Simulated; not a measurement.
An input for the program (Cu2O (Cuprite)):

```yaml
crystal:
  lattice:
    - [4.26, 0.0, 0.0]
    - [0.0, 4.26, 0.0]
    - [0.0, 0.0, 4.26]
  atoms:
    - { symbol: Cu, position: [0.25, 0.25, 0.25] }
    - { symbol: Cu, position: [0.25, 0.75, 0.75] }
    - { symbol: Cu, position: [0.75, 0.75, 0.25] }
    - { symbol: Cu, position: [0.75, 0.25, 0.75] }
    - { symbol: O, position: [0.0, 0.0, 0.0] }
    - { symbol: O, position: [0.5, 0.5, 0.5] }
kpoints:
  mp_grid: { grid: [6, 6, 6] }
hamiltonian:
  xc: lda
scf:
  occupations: { method: fixed }
  n_extra_bands: 28
output:
  optics: { e_range: [0, 15], de: 0.05, sigma: 0.15, scissors: 0.846 }
```

The database entry behind the starting cell differs from later determinations by our own check (0.1 to 0.3 % short, probably kX units), so it need not match the best structure at ambient conditions.

```sh
dft run input.yaml --threads 3 --pin off --max-ram 92160MiB --backend cuda --events-out ev --progress --plain --runs-dir out --devices 1 --max-vram 13GiB
```

How long will it take on 1 × NVIDIA H100 80GB HBM3 (shared by 6 runs) with 3 threads of AMD EPYC 7R13 (Zen 3), shared host, and how much memory?

It took 49 s; on shared hardware allow 25 s to 99 s. Peak host memory was 1.5 GiB.

[Paths, hosts, dates, memory and timing lines, banners, echoed tables and standing remarks are left out of the program output.]

[Logs are printed without paths, hosts, clocks, repeated set-up lines and the standing remarks that a program may print on its own settings, such as how far it seeks lower states.]

[Runs of the session that timed out or met a known fault of the program may be left out.]

[Cells called generated may have been cut or substituted from an entry of the Crystallography Open Database or the Materials Project.]

[Hosts, paths, dates, database ids (printed as entryN), source tags and the programs' standing remarks are cut or masked in the printed files.]
